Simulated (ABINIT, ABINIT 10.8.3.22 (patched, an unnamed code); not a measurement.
## Li2O (Fm-3m): bands and cutoff in G0W0 with ABINIT

What does each rung of G0W0 on Li2O (Fm-3m) cost, and what does it buy?

Main program and level: ABINIT 10.8.3.22 (patched build); LDA and many-body steps on it, plane waves.

## (1) Starting point

It takes space group Fm-3m (No. 225, cubic). The conventional cell has a = 4.610 Å, b = 4.610 Å, c = 4.610 Å, α = 90.00°, β = 90.00°, γ = 90.00°. Nearest to Li lie 4 O at 2.00 Å. Nearest to O lie 8 Li at 2.00 Å. Farther neighbours and most contacts between anions are not listed.

The cell and positions come from the Crystallography Open Database and are kept as given unless a step says otherwise.

## (2) Empty states on the mesh, 4×4×4 mesh, 85 bands

This step: ABINIT 10.8.3.22 (patched build); DFT, LDA, plane waves, norm-conserving pseudopotentials.

The sums over transitions need many empty states on a uniform mesh; this step solves for them.

File run.abi:

```
acell 3*1.0 Angstrom
rprim 
  -0.000000000000 2.305000000000 2.305000000000
  2.305000000000 0.000000000000 2.305000000000
  2.305000000000 2.305000000000 -0.000000000000
ntypat 2
znucl 3 8
natom 3
typat 1 1 2
xred 
  0.250000000000 0.250000000000 0.250000000000
  0.750000000000 0.750000000000 0.750000000000
  0.000000000000 0.000000000000 0.000000000000
pp_dirpath "pseudos"
pseudos "Li.upf, O.upf"
ecut 36
ngkpt 4 4 4
nshiftk 1
shiftk 0 0 0
kptopt 1
chksymbreak 0
iscf -2
irdden 1
istwfk *1
nband 85
nbdbuf 6
tolwfr 1e-09
nstep 60
prtvol 0
indata_prefix "in"
outdata_prefix "out"
tmpdata_prefix "tmp"
```

Launch:

```bash
abinit run.abi > log
```

Numbers of over 12 decimals in the logs are rounded to 6 here.

The program printed:

```text
.Version 10.8.3.22 of ABINIT. v10.8.2 released Aug 2026.

 Symmetries : space group Fm -3 m (#225); Bravais cF (face-center cubic)
[... echo of the input left out ...]
== DATASET  1 ==================================================================
-   mpi_nproc: 1, omp_nthreads: -1 (-1 if OMP is not activated)

--- !DatasetInfo
iteration_state: {dtset: 1, }
dimensions: {natom: 3, nkpt: 8, mband: 85, nsppol: 1, nspinor: 1, nspden: 1, mpw: 1724, }
cutoff_energies: {ecut:  36.0, pawecutdg:  -1.0, }
[...]
3.77646    3.77646    3.86416    3.86416    3.86416    4.15636    4.15636    4.15636
   4.18304    4.44255    4.44255    4.52876    4.52876    4.52876    4.53340    4.53340
   4.53340    4.59619    4.59619    4.59620    4.60237
 prteigrs : prtvol=0 or 1, do not print more k-points.

== END DATASET(S) ==============================================================
================================================================================

 -outvars: echo values of variables after computation  --------
            nband          85
             nkpt           8
          spgroup         225
 [... the other variables as echoed above ...]

 Calculation completed.
```

Elapsed: 25 s, on 1 MPI rank of Arm Neoverse V1, shared host; peak memory 0.07 GiB.

Numbers from this step:

```yaml
gap: 4.840 eV
k_of_the_valence_top: 0, 0, 0
k_of_the_conduction_bottom: 0.5, 0.5, 0
least_direct_gap: 5.306 eV
k_points_computed: 8
lowest_point_of_the_top_converged_band_above_the_valence_top: 109.9971 eV
```

On this mesh the gap is 4.840 eV.

The density comes from a self-consistent run that is not shown.

## (3) Screening, 4×4×4 mesh, 15 bands, screening to 76.2 eV

The RPA dielectric matrix is built and inverted for each q.

This step: RPA screening on LDA, plane waves, norm-conserving pseudopotentials.

Edit run.abi of step 2 so:

```diff
@@ -21,10 +21,11 @@
 chksymbreak 0
-iscf -2
-irdden 1
 istwfk *1
-nband 85
-nbdbuf 6
-tolwfr 1e-09
-nstep 60
-prtvol 0
+occopt 1
+irdwfk 1
+optdriver 3
+nband 15
+ecuteps 2.8
+inclvkb 2
+awtr 1
+symchi 1
 indata_prefix "in"
```

Launch:

```bash
abinit run.abi > log
```

The program printed:

```text
.Version 10.8.3.22 of ABINIT. v10.8.2 released Aug 2026.

 Symmetries : space group Fm -3 m (#225); Bravais cF (face-center cubic)
[... echo of the input left out ...]
== DATASET  1 ==================================================================
-   mpi_nproc: 1, omp_nthreads: -1 (-1 if OMP is not activated)

--- !DatasetInfo
iteration_state: {dtset: 1, }
dimensions: {natom: 3, nkpt: 8, mband: 15, nsppol: 1, nspinor: 1, nspden: 1, mpw: 1724, }
cutoff_energies: {ecut:  36.0, pawecutdg:  -1.0, }
electrons: {nelect:   1.20000000E+01, charge:   0.00000000E+00, occopt:   1.00000000E+00, tsmear:   1.00000000E-02, }

 SCREENING: Calculation of the susceptibility and dielectric matrices

 Based on a program developped by R.W. Godby, V. Olevano, G. Onida, and L. Reining.
 Incorporated in ABINIT by V. Olevano, G.-M. Rignanese, and M. Torrent.
.Using double precision arithmetic ; gwpc =  8

[... cell and pseudopotentials left out ...]
--------------------------------------------------------------------------------

 ==== K-mesh for the wavefunctions ====
 Number of points in the irreducible wedge :     8
[... list of points left out ...]
 Together with 48 symmetry operations and time-reversal symmetry
 yields    64 points in the full Brillouin Zone.

 ==== Q-mesh for the screening function ====
 Number of points in the irreducible wedge :     8
[... list of points left out ...]
 Together with 48 symmetry operations and time-reversal symmetry
 yields    64 points in the full Brillouin Zone.

 setmesh: FFT mesh size selected  =    24x   24x   24
          total number of points  =        13824

 vcoul_init : cutoff-mode = AUXILIARY_FUNCTION
 q-points for optical limit:   1
     1)      0.000010    0.000020    0.000030

- screening: taking advantage of time-reversal symmetry
- Maximum band index for partially occupied states nbvw = 6
- Remaining bands to be divided among processors   nbcw = 9
- Number of bands treated by each node ~9

 Number of electrons calculated from density =   12.0000; Expected =   12.0000
 average of density, n =  0.072601
 r_s =    1.4870
 omega_plasma =   25.9912 [eV]

 calculating chi0 at frequencies [eV] :
  1    0.000000E+00    0.000000E+00
  2    0.000000E+00    2.599121E+01

--------------------------------------------------------------------------------
  q-point number  1        q = ( 0.000000, 0.000000, 0.000000) [r.l.u.]
--------------------------------------------------------------------------------
[... chi0 elements left out ...]
 For q-point:  0.000010 0.000020 0.000030
  dielectric constant =   2.8384
  dielectric constant without local fields =   2.9995

  Average fulfillment of the sum rule on Im[epsilon] for q-point    1 :     17.59  [%]
[... wings left out ...]
  q-point number  2        q = ( 0.250000, 0.000000, 0.000000) [r.l.u.]
--------------------------------------------------------------------------------
[... chi0 elements left out ...]
  Average fulfillment of the sum rule on Im[epsilon] for q-point    2 :     42.11  [%]

 [... 6 further q-points ...]
```

It took 3.3 s on 1 MPI rank; peak memory 0.1 GiB.

This step gave:

```yaml
eps_infinity_with_local_fields_on_this_mesh_along_the_program_s_q_direction: 2.838
the_same_without_local_fields: 2.999
plasma_frequency: 25.99 eV
plane_waves_in_the_screening_matrix: 27
```

Local fields lower ε∞ by 5 %. On a Γ-centred mesh this coarse the value itself is usually too large, while a short band sum pulls it down.

## (4) 15 bands, 76.2 eV

The self-energy is evaluated for the states that the input lists, and the levels follow from it, in one-shot runs by the linearised quasiparticle equation.

This step: G0W0 on LDA, plane waves, norm-conserving pseudopotentials.

Edit run.abi of step 3 so:

```diff
@@ -24,8 +24,17 @@
 irdwfk 1
-optdriver 3
+optdriver 4
 nband 15
+gwcalctyp 0
+ecutsigx 36
+symsigma 1
+nkptgw 2
+kptgw 
+  0.0000000000 0.0000000000 0.0000000000
+  0.5000000000 0.5000000000 0.0000000000
+bdgw 
+  4 10
+  5 9
 ecuteps 2.8
-inclvkb 2
-awtr 1
-symchi 1
+irdscr 1
+ppmodel 1
 indata_prefix "in"
```

Launch:

```bash
abinit run.abi > log
```

The program printed:

```text
.Version 10.8.3.22 of ABINIT. v10.8.2 released Aug 2026.

 Symmetries : space group Fm -3 m (#225); Bravais cF (face-center cubic)
[... echo of the input left out ...]
== DATASET  1 ==================================================================
-   mpi_nproc: 1, omp_nthreads: -1 (-1 if OMP is not activated)

--- !DatasetInfo
iteration_state: {dtset: 1, }
dimensions: {natom: 3, nkpt: 8, mband: 15, nsppol: 1, nspinor: 1, nspden: 1, mpw: 1724, }
cutoff_energies: {ecut:  36.0, pawecutdg:  -1.0, }
electrons: {nelect:   1.20000000E+01, charge:   0.00000000E+00, occopt:   1.00000000E+00, tsmear:   1.00000000E-02, }

 SIGMA: Calculation of the GW corrections

 Based on a program developped by R.W. Godby, V. Olevano, G. Onida, and L. Reining.
 Incorporated in ABINIT by V. Olevano, G.-M. Rignanese, and M. Torrent.
.Using double precision arithmetic ; gwpc =  8

[... cell and pseudopotentials left out ...]
--------------------------------------------------------------------------------

 ==== K-mesh for the wavefunctions ====
 Number of points in the irreducible wedge :     8
[... list of points left out ...]
 Together with 48 symmetry operations and time-reversal symmetry
 yields    64 points in the full Brillouin Zone.

 ==== Q-mesh for screening function ====
 Number of points in the irreducible wedge :     8
[... list of points left out ...]
 Together with 48 symmetry operations and time-reversal symmetry
 yields    64 points in the full Brillouin Zone.

 vcoul_init : cutoff-mode = AUXILIARY_FUNCTION
 q-points for optical limit:   1
     1)      0.000010    0.000020    0.000030
 setmesh: FFT mesh size selected  =    36x   36x   36
          total number of points  =        46656

 Number of electrons calculated from density =   12.0000; Expected =   12.0000
 average of density, n =  0.072601
 r_s =    1.4870
 omega_plasma =   25.9912 [eV]

 === KS Band Gaps ===
  >>>> For spin  1
   Minimum direct gap =   5.3066 [eV], located at k-point      :   0.0000  0.0000  0.0000
   Fundamental gap    =   4.8404 [eV], Top of valence bands at :   0.0000  0.0000  0.0000
                                       Bottom of conduction at :   0.5000  0.5000  0.0000
 SIGMA fundamental parameters:
 PLASMON POLE MODEL  1
 number of plane-waves for SigmaX                 1687
 number of plane-waves for SigmaC and W             27
 number of plane-waves for wavefunctions          1687
 number of bands                                    15
 number of independent spin polarizations            1
 number of spinorial components                      1
 number of k-points in IBZ                           8
 number of q-points in IBZ                           8
 number of symmetry operations                      48
 number of k-points in BZ                           64
 number of q-points in BZ                           64
 number of frequencies for dSigma/dE                 9
 frequency step for dSigma/dE [eV]                0.25
 number of omega for Sigma on real axis              0
 max omega for Sigma on real axis  [eV]           0.00
 zcut for avoiding poles [eV]                     0.10

 EPSILON^-1 parameters (SCR file):
 dimension of the eps^-1 matrix on file             27
 dimension of the eps^-1 matrix used                27
 number of plane-waves for wavefunctions          1687
 number of bands                                    15
 number of q-points in IBZ                           8
 number of frequencies                               2
 number of real frequencies                          1
 number of imag frequencies                          1

 matrix elements of self-energy operator (all in [eV])

 Perturbative Calculation

--- !SelfEnergy_ee
iteration_state: {dtset: 1, }
kpoint     : [   0.000,    0.000,    0.000, ]
spin       : 1
KS_gap     :    5.307
QP_gap     :    7.808
Delta_QP_KS:    2.501
data: !SigmaeeData |
     Band     E0 <VxcDFT>   SigX SigC(E0)      Z dSigC/dE  Sig(E)    E-E0       E
        4   0.575 -19.074 -24.686   4.505   0.794  -0.260 -19.952  -0.879  -0.303
        5   0.575 -19.074 -24.686   4.505   0.794  -0.260 -19.952  -0.879  -0.303
        6   0.575 -19.074 -24.686   4.505   0.794  -0.260 -19.952  -0.879  -0.303
        7   5.882 -10.964  -6.079  -2.973   0.849  -0.178  -9.341   1.622   7.504
        8  12.234  -9.780  -3.533  -3.048   0.861  -0.161  -7.024   2.756  14.991
        9  12.234  -9.780  -3.533  -3.048   0.861  -0.161  -7.024   2.756  14.991
[...]
--- !SelfEnergy_ee
iteration_state: {dtset: 1, }
kpoint     : [   0.500,    0.500,    0.000, ]
spin       : 1
KS_gap     :    6.272
QP_gap     :    9.072
Delta_QP_KS:    2.799
data: !SigmaeeData |
     Band     E0 <VxcDFT>   SigX SigC(E0)      Z dSigC/dE  Sig(E)    E-E0       E
[...]
7   5.416  -8.711  -3.876  -2.836   0.859  -0.164  -6.993   1.719   7.134
        8  13.891 -12.976  -5.959  -3.557   0.815  -0.228 -10.157   2.819  16.710
        9  13.891 -12.976  -5.959  -3.557   0.815  -0.228 -10.157   2.819  16.710

== END DATASET(S) ==============================================================
================================================================================

 -outvars: echo values of variables after computation  --------
           etotal      0.0000000000E+00
            nband          15
             nkpt           8
          spgroup         225
 [... the other variables as echoed above ...]

 Calculation completed.
```

Elapsed: 2.4 s, on 1 MPI rank; peak memory 0.13 GiB.

This step gave:

```yaml
g0w0_gap_on_the_points_computed: 7.437 eV
starting_gap_on_the_mesh: 4.840 eV
k_of_the_valence_top: 0, 0, 0
k_of_the_conduction_bottom: 0.5, 0.5, 0
z_at_the_valence_top: 0.794
z_at_the_conduction_bottom: 0.859
least_direct_g0w0_gap_on_the_computed_points: 7.807 eV
```

The gap on the mesh goes from 4.84 eV to 7.44 eV, a correction of +2.60 eV.

## (5) Screening, 4×4×4 mesh, 35 bands, screening to 141.5 eV

This step: RPA screening on LDA, plane waves, norm-conserving pseudopotentials.

Edit run.abi of step 4 so:

```diff
@@ -24,17 +24,8 @@
 irdwfk 1
-optdriver 4
-nband 15
-gwcalctyp 0
-ecutsigx 36
-symsigma 1
-nkptgw 2
-kptgw 
-  0.0000000000 0.0000000000 0.0000000000
-  0.5000000000 0.5000000000 0.0000000000
-bdgw 
-  4 10
-  5 9
-ecuteps 2.8
-irdscr 1
-ppmodel 1
+optdriver 3
+nband 35
+ecuteps 5.2
+inclvkb 2
+awtr 1
+symchi 1
 indata_prefix "in"
```

Launch:

```bash
abinit run.abi > log
```

The program printed:

```text
.Version 10.8.3.22 of ABINIT. v10.8.2 released Aug 2026.

 Symmetries : space group Fm -3 m (#225); Bravais cF (face-center cubic)
[... echo of the input left out ...]
== DATASET  1 ==================================================================
-   mpi_nproc: 1, omp_nthreads: -1 (-1 if OMP is not activated)

--- !DatasetInfo
iteration_state: {dtset: 1, }
dimensions: {natom: 3, nkpt: 8, mband: 35, nsppol: 1, nspinor: 1, nspden: 1, mpw: 1724, }
cutoff_energies: {ecut:  36.0, pawecutdg:  -1.0, }
electrons: {nelect:   1.20000000E+01, charge:   0.00000000E+00, occopt:   1.00000000E+00, tsmear:   1.00000000E-02, }

 SCREENING: Calculation of the susceptibility and dielectric matrices

 Based on a program developped by R.W. Godby, V. Olevano, G. Onida, and L. Reining.
 Incorporated in ABINIT by V. Olevano, G.-M. Rignanese, and M. Torrent.
.Using double precision arithmetic ; gwpc =  8

[... cell and pseudopotentials left out ...]
--------------------------------------------------------------------------------

 ==== K-mesh for the wavefunctions ====
 Number of points in the irreducible wedge :     8
[... list of points left out ...]
 Together with 48 symmetry operations and time-reversal symmetry
 yields    64 points in the full Brillouin Zone.

 ==== Q-mesh for the screening function ====
 Number of points in the irreducible wedge :     8
[... list of points left out ...]
 Together with 48 symmetry operations and time-reversal symmetry
 yields    64 points in the full Brillouin Zone.

 setmesh: FFT mesh size selected  =    24x   24x   24
          total number of points  =        13824

 vcoul_init : cutoff-mode = AUXILIARY_FUNCTION
 q-points for optical limit:   1
     1)      0.000010    0.000020    0.000030

- screening: taking advantage of time-reversal symmetry
- Maximum band index for partially occupied states nbvw = 6
- Remaining bands to be divided among processors   nbcw = 29
- Number of bands treated by each node ~29

 Number of electrons calculated from density =   12.0000; Expected =   12.0000
 average of density, n =  0.072601
 r_s =    1.4870
 omega_plasma =   25.9912 [eV]

 calculating chi0 at frequencies [eV] :
  1    0.000000E+00    0.000000E+00
  2    0.000000E+00    2.599121E+01

--------------------------------------------------------------------------------
  q-point number  1        q = ( 0.000000, 0.000000, 0.000000) [r.l.u.]
--------------------------------------------------------------------------------
[... chi0 elements left out ...]
 For q-point:  0.000010 0.000020 0.000030
  dielectric constant =   2.8325
  dielectric constant without local fields =   3.0831

  Average fulfillment of the sum rule on Im[epsilon] for q-point    1 :     48.61  [%]
[... wings left out ...]
  q-point number  2        q = ( 0.250000, 0.000000, 0.000000) [r.l.u.]
--------------------------------------------------------------------------------
[... chi0 elements left out ...]
  Average fulfillment of the sum rule on Im[epsilon] for q-point    2 :     68.05  [%]

 [... 6 further q-points ...]
```

It took 8 s on 1 MPI rank; peak memory 0.13 GiB.

This step gave:

```yaml
eps_infinity_with_local_fields_on_this_mesh_along_the_program_s_q_direction: 2.833
the_same_without_local_fields: 3.083
plasma_frequency: 25.99 eV
plane_waves_in_the_screening_matrix: 89
```

(Continued in part 2 of 2.)

[Paths, hosts, dates, memory and timing lines, banners, echoed tables and standing remarks are left out of the program output.]

[Logs are printed without paths, hosts, clocks, repeated set-up lines and the standing remarks that a program may print on its own settings, such as how far it seeks lower states.]

[Runs of the session that timed out or met a known fault of the program may be left out.]

[Hosts, paths, dates, database ids (printed as entryN), source tags and the programs' standing remarks are cut or masked in the printed files.]

[G0W0 gaps are taken among the corrected bands and points alone; a level outside them can change the order at an edge.]

[Where the unnamed code stands beside ABINIT at settings called matched, ABINIT's density can come from a denser mesh and the files from another edition; pairs whose starting gaps differed by over 0.03 eV were left out, so agreement reads better than it is.]
